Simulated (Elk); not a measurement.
## Rb3Sr: what the settings do to the optical spectrum

How far do the settings move the optical read-outs of Rb3Sr?

Program: Elk 11.2.3 (patched build). Level of theory: DFT, PBEsol, all-electron APW+lo, Dirac cores, scalar-relativistic bands, independent-particle optical response without local fields. Results are calculated unless marked as measured.

### 1. The structure

The structure is cubic, space group Fm-3m (No. 225). Conventional cell: a = 10.881 Å, b = 10.881 Å, c = 10.881 Å, α = 90.00°, β = 90.00°, γ = 90.00°. Nearest to Sr lie 8 Rb at 4.71 Å. Nearest to Rb lie 8 Rb at 4.71 Å. Nearest to Rb lie 4 Sr at 4.71 Å and 4 Rb at 4.71 Å. Farther neighbours are not listed.

Structure file:

```cif
data_structure
_symmetry_space_group_name_H-M 'P 1'
_symmetry_Int_Tables_number 1
_cell_length_a 7.6937
_cell_length_b 7.6937
_cell_length_c 7.6937
_cell_angle_alpha 60.000
_cell_angle_beta 60.000
_cell_angle_gamma 60.000
_cell_volume 322.03
loop_
_atom_site_label
_atom_site_type_symbol
_atom_site_fract_x
_atom_site_fract_y
_atom_site_fract_z
_atom_site_occupancy
Sr1 Sr 0.00000 0.00000 0.00000 1
Rb2 Rb 0.50000 0.50000 0.50000 1
Rb3 Rb 0.75000 0.75000 0.75000 1
Rb4 Rb 0.25000 0.25000 0.25000 1
```

### 2. Ground state

First the ground state: is it a metal or has it a gap?

This step: DFT, PBEsol, all-electron APW+lo, Dirac cores, scalar-relativistic bands, ground state (Elk 11.2.3 (patched build)).

File elk.in:

```
tasks
  0
  120

xctype
  22

nempty
  10

lorbcnd
  .true.

rgkmax
  7.0

swidth
  0.0018375

maxscl
  100

epsengy
  1e-05

sppath
  './'

avec
  0.0000000000 10.2806543591 10.2806543591
  10.2806543591 0.0000000000 10.2806543591
  10.2806543591 10.2806543591 0.0000000000

atoms
  2
  'Sr.in'
  1
  0.0000000000 0.0000000000 0.0000000000   0.000 0.000 0.000
  'Rb.in'
  3
  0.5000000000 0.5000000000 0.5000000000   0.000 0.000 0.000
  0.7500000000 0.7500000000 0.7500000000   0.000 0.000 0.000
  0.2500000000 0.2500000000 0.2500000000   0.000 0.000 0.000

ngridk
  4 4 4

vkloff
  0.0500 0.1500 0.2500
```

Launch:

```sh
> OMP_NUM_THREADS=2 elk
```

Numbers of over 12 decimals in the logs are rounded to 6 here.

What it wrote:

```text
┌─────────────────────────┐
│ Elk code version 11.2.3 │
└─────────────────────────┘

All units are atomic (Hartree, Bohr, etc.)

┌─────────────────────────────────────────────────┐
│ Ground-state run starting from atomic densities │
└─────────────────────────────────────────────────┘

Lattice vectors :
   0.000000000       10.28065436       10.28065436
   10.28065436       0.000000000       10.28065436
   10.28065436       10.28065436       0.000000000

Reciprocal lattice vectors :
 -0.3055829468      0.3055829468      0.3055829468
[...]
valence                     :    37.00000000
 interstitial                :    7.061829855
 muffin-tins (core leakage)
  species : 1 (Sr)
[...]
species : 2 (Rb)
[...]
atom 2                    :    35.37253749     (  0.9265642614E-04)
   atom 3                    :    35.37253749     (  0.9265642614E-04)
 total in muffin-tins        :    141.9381701
 total calculated charge     :    148.9996903
 total charge                :    149.0000000
 error                       :   0.3097092649E-03

┌──────────────────────────────┐
│ Self-consistent loop stopped │
└──────────────────────────────┘

Wrote STATE.OUT
[key lines of the parts left out:]
total energy                :     -12116.808598114
```

Run time: 4.8 min. Hardware: 2 threads of Arm Neoverse V2, shared host; peak memory 0.27 GiB; 8.2 min of CPU time.

Numbers from this step:

- total energy: -12117 Ha
- Fermi energy: 1.332 eV
- DOS at the Fermi level: 4.544 states/eV/cell

There are states at the Fermi level within the smearing, so the occupations stay smeared and the carriers get a Drude term.

### 3. Independent particles

With the density converged, the vertical transitions are summed over the zone.

This step: DFT, PBEsol, all-electron APW+lo, Dirac cores, scalar-relativistic bands, independent-particle optical response without local fields (Elk 11.2.3 (patched build)).

Edit elk.in of step 2 so:

```diff
@@ -1,4 +1,9 @@
 tasks
-  0
-  120
+  121
+
+optcomp
+  1 1
+
+intraband
+  .true.
 
@@ -17,9 +22,7 @@
 swidth
-  0.0018375
+  0.0055124
 
-maxscl
-  100
-
-epsengy
-  1e-05
+wplot
+  400 100 0
+  0.0 0.73499
```

Launch:

```sh
> OMP_NUM_THREADS=2 elk
```

What it wrote:

```text
┌─────────────────────────────────┐
│ Elk code version 11.2.3 started │
└─────────────────────────────────┘

Info(readinput): the functional depends on the density's gradient
 muffin-tin radial points multiplied by    2.00000
 (not where nrmtscf is given)

┌────────────────────┐
│ Current task : 121 │
└────────────────────┘

Info(dielectric):
 dielectric tensor written to EPSILON_ij.OUT
 optical conductivity written to SIGMA_ij.OUT
 plasma frequency written to PLASMA_ij.OUT
 for components
  i = 1, j = 1

┌──────────────────┐
│ Elk code stopped │
└──────────────────┘
```

It took 2.2 s on 2 threads; peak memory 0.11 GiB; 2.3 s of CPU time.

Read-outs, printed or worked out from the files:

```
centre of weight of the strongest loss peak in the window : 3.908 eV
Drude plasma energy, first axis                           : 3.040 eV
```

Sum at mesh points, not converged in k. Table of Im ε, E ∥ x by photon energy; read off at these points:

photon energy (eV), Im ε, E ∥ x and a bar:
```
     0.50       23.5 ##############################
     0.75       14.7 ###################
     1.00        6.3 ########
     1.25        4.5 ######
     1.50        3.6 #####
     1.75        2.5 ###
     2.00        1.9 ##
     2.25        1.5 ##
     2.50        1.1 #
     2.75        1.0 #
     3.00        0.7 #
     3.25        0.6 #
     3.50        0.5 #
     3.75        0.5 #
     4.00        0.4 #
     4.25        0.5 #
     4.50        0.3 
     4.75        0.3 
     5.00        0.3 
     5.25        0.2 
     5.50        0.3 
     5.75        0.2 
     6.00        0.2 
     6.25        0.2 
     6.50        0.3 
     6.75        0.2 
     7.00        0.2 
     7.25        0.1 
     7.50        0.1 
     7.75        0.1 
     8.00        0.1 
     8.25        0.1 
     8.50        0.1 
     8.75        0.1 
     9.00        0.0 
     9.25        0.0 
     9.50        0.0 
     9.75        0.0
```

### 4. RPA with local fields

The induced potential is part of this response.

This step: DFT, PBEsol, all-electron APW+lo, Dirac cores, scalar-relativistic bands, RPA, optical limit (Elk 11.2.3 (patched build)).

Edit elk.in of step 3 so:

```diff
@@ -1,3 +1,9 @@
 tasks
-  121
+  320
+
+fxctype
+  1
+
+gmaxrf
+  1.5
```

Launch:

```sh
> OMP_NUM_THREADS=2 elk
```

What it wrote:

```text

```

Elapsed: 11 min, on 2 threads; peak memory 0.23 GiB.

The run was cut off at its time limit.

### 5. Broadening, 0.05 eV

In Elk the same width broadens the lines, damps the carriers and smears the Fermi surface, so the Drude weight can move with it.

This step: DFT, PBEsol, all-electron APW+lo, Dirac cores, scalar-relativistic bands, independent-particle optical response without local fields (Elk 11.2.3 (patched build)).

Edit elk.in of step 4 so:

```diff
@@ -1,9 +1,3 @@
 tasks
-  320
-
-fxctype
-  1
-
-gmaxrf
-  1.5
+  121
 
@@ -28,3 +22,3 @@
 swidth
-  0.0055124
+  0.0018375
```

Launch:

```sh
> OMP_NUM_THREADS=2 elk
```

What it wrote:

```text
┌─────────────────────────────────┐
│ Elk code version 11.2.3 started │
└─────────────────────────────────┘

Info(readinput): the functional depends on the density's gradient
 muffin-tin radial points multiplied by    2.00000
 (not where nrmtscf is given)

┌────────────────────┐
│ Current task : 121 │
└────────────────────┘

Info(dielectric):
 dielectric tensor written to EPSILON_ij.OUT
 optical conductivity written to SIGMA_ij.OUT
 plasma frequency written to PLASMA_ij.OUT
 for components
  i = 1, j = 1

┌──────────────────┐
│ Elk code stopped │
└──────────────────┘
```

The job ended after 1.3 s (2 threads; peak memory 0.11 GiB; 2.3 s of CPU time).

Numbers from this step:

```
centre of weight of the strongest loss peak in the window : 3.953 eV
Drude plasma energy, first axis                           : 3.098 eV
```

The Im ε has structure finer than the step of the table below, so its rows give means over 0.5 eV, whole bins alone (the curve runs from 0.300 to 9.95 eV). Peaks (eV: height): broadening, 0.05 eV 0.45: 28.2, 0.75: 19.6.

The runs together. Table of Im ε by photon energy; means over each step:

| photon energy (eV) | base run | broadening, 0.05 eV |
| --- | --- | --- |
| 1.0 | 7.64 | 6.59 |
| 1.5 | 3.57 | 3.36 |
| 2.0 | 1.96 | 1.77 |
| 2.5 | 1.17 | 1.01 |
| 3.0 | 0.747 | 0.654 |
| 3.5 | 0.531 | 0.475 |
| 4.0 | 0.461 | 0.437 |
| 4.5 | 0.345 | 0.301 |
| 5.0 | 0.286 | 0.272 |
| 5.5 | 0.239 | 0.221 |
| 6.0 | 0.229 | 0.212 |
| 6.5 | 0.274 | 0.297 |
| 7.0 | 0.171 | 0.150 |
| 7.5 | 0.112 | 0.101 |
| 8.0 | 0.0788 | 0.0690 |
| 8.5 | 0.0598 | 0.0498 |
| 9.0 | 0.0442 | 0.0330 |
| 9.5 | 0.0358 | 0.0263 |

The Drude plasma energy along the first axis goes from 3.04 to 3.10 eV and the centre of weight of the strongest loss peak goes from 3.91 to 3.95 eV, at about the same cost with the bands' step included (this step alone took 1.3 s, against 2.2 s).

### 6. Ground state for the next step

The same ground state, with the settings of the next step.

This step: DFT, PBEsol, all-electron APW+lo, Dirac cores, scalar-relativistic bands, ground state (Elk 11.2.3 (patched build)).

Edit elk.in of step 5 so:

```diff
@@ -1,9 +1,4 @@
 tasks
-  121
-
-optcomp
-  1 1
-
-intraband
-  .true.
+  1
+  120
 
@@ -13,3 +8,3 @@
 nempty
-  10
+  1
 
@@ -24,5 +19,7 @@
 
-wplot
-  400 100 0
-  0.0 0.73499
+maxscl
+  100
+
+epsengy
+  1e-05
```

Launch:

```sh
> OMP_NUM_THREADS=2 elk
```

What it wrote:

```text
20072211975
 exchange                    :     -391.69540553237
 correlation                 :     -8.359982
 electron entropic           :    -0.13367878712098E-02
 total energy                :     -12116.808598042

Density of states at Fermi energy :    123.6400340
 (states/Hartree/unit cell)

Estimated indirect band gap :   0.1552653141E-03
 from k-point 18 to k-point 48
Estimated direct band gap   :   0.4960598127E-02
 at k-point 41

Charges :
 core                        :    112.0000000
[...]
valence                     :    37.00000000
 interstitial                :    7.061829861
 muffin-tins (core leakage)
  species : 1 (Sr)
[...]
species : 2 (Rb)
[...]
atom 2                    :    35.37253749     (  0.9265643025E-04)
   atom 3                    :    35.37253749     (  0.9265643025E-04)
 total in muffin-tins        :    141.9381701
 total calculated charge     :    148.9996903
 total charge                :    149.0000000
 error                       :   0.3097092634E-03

┌──────────────────────────────┐
│ Self-consistent loop stopped │
└──────────────────────────────┘

Wrote STATE.OUT
```

Elapsed: 51 s, on 2 threads; peak memory 0.24 GiB; 92 s of CPU time.

### 7. A changed input

In this try the input is made faulty on purpose, to show what that does.

This step: DFT, PBEsol, all-electron APW+lo, Dirac cores, scalar-relativistic bands, independent-particle optical response without local fields (Elk 11.2.3 (patched build)).

Edit elk.in of step 6 so:

```diff
@@ -1,4 +1,9 @@
 tasks
-  1
-  120
+  121
+
+optcomp
+  1 1
+
+intraband
+  .true.
 
@@ -17,9 +22,7 @@
 swidth
-  0.0018375
+  0.0055124
 
-maxscl
-  100
-
-epsengy
-  1e-05
+wplot
+  400 100 0
+  0.0 0.73499
```

Launch:

```sh
> OMP_NUM_THREADS=2 elk
```

What it wrote:

```text
┌─────────────────────────────────┐
│ Elk code version 11.2.3 started │
└─────────────────────────────────┘

Info(readinput): the functional depends on the density's gradient
 muffin-tin radial points multiplied by    2.00000
 (not where nrmtscf is given)

┌────────────────────┐
│ Current task : 121 │
└────────────────────┘

Info(dielectric):
 dielectric tensor written to EPSILON_ij.OUT
 optical conductivity written to SIGMA_ij.OUT
 plasma frequency written to PLASMA_ij.OUT
 for components
  i = 1, j = 1

┌──────────────────┐
│ Elk code stopped │
└──────────────────┘
```

Elapsed: 0.98 s, on 2 threads; peak memory 0.11 GiB; 1.8 s of CPU time.

The run finished. A setting was moved off its sound value on purpose, so it serves as a test and not as the result.

The fault put into the input: too few empty states.

The cure is to go back to the base run's input.

The Drude plasma energy along the first axis stays at 3.04 eV and the centre of weight of the strongest loss peak goes from 3.91 to 4.08 eV, in 18 % of the base run's time with the bands' step included (this step alone took 0.98 s, against 2.2 s). Some of the saving comes from restarting its ground state from the converged density.

The runs together. Im ε against photon energy; read off at these points:

| photon energy (eV) | sound run | this run |
| --- | --- | --- |
| 0.5 | 23.5 | 23.5 |
| 1.0 | 6.30 | 6.16 |
| 1.5 | 3.63 | 3.13 |
| 2.0 | 1.94 | 1.43 |
| 2.5 | 1.14 | 0.718 |
| 3.0 | 0.718 | 0.262 |
| 3.5 | 0.523 | 0.112 |
| 4.0 | 0.447 | 0.0661 |
| 4.5 | 0.323 | 0.0441 |
| 5.0 | 0.310 | 0.0313 |
| 5.5 | 0.257 | 0.0232 |
| 6.0 | 0.232 | 0.0178 |
| 6.5 | 0.295 | 0.0140 |
| 7.0 | 0.166 | 0.0113 |
| 7.5 | 0.114 | 0.00934 |
| 8.0 | 0.0789 | 0.00791 |
| 8.5 | 0.0590 | 0.00688 |
| 9.0 | 0.0429 | 0.00617 |
| 9.5 | 0.0344 | 0.00576 |

### 8. Summary of results

| Property | Result |
| --- | --- |
| Drude plasma energy, first axis | 3.04 eV |
| centre of weight of the strongest loss peak in the window, first axis | 3.91 eV |

The Drude plasma energy along the first axis moves in “broadening, 0.05 eV” (+2 %). Along x the bare Drude plasma energy is 3.0 eV; Re ε first rises through zero at 3.68 eV, higher, since interband strength adds to the carriers'. The carriers' damping of 0.15 eV is typed, not computed; at 0.8 eV the carriers give 20 % of Im ε along the first axis; the rest comes from the sum over bands, which at low energy also holds close bands and the noise of the mesh. The curves end at 10 eV, about where the summed bands run out. In the base run the sum runs over mesh points 0.25 Å⁻¹ apart with no interpolation, so peaks are partly noise of the mesh, and the Drude plasma energy, a sum over the Fermi surface, isn't converged. Besides steps told in other documents, this task had 1 step that ran out of time; those not told in a step above aren't shown.

[Machine, clock and banner lines and Python warnings are left out of the logs.]

[Logs are printed without paths, hosts, clocks, repeated set-up lines and the standing remarks that a program may print on its own settings, such as how far it seeks lower states.]

[Hosts, paths, dates, database ids (printed as entryN), source tags and the programs' standing remarks are cut or masked in the printed files.]
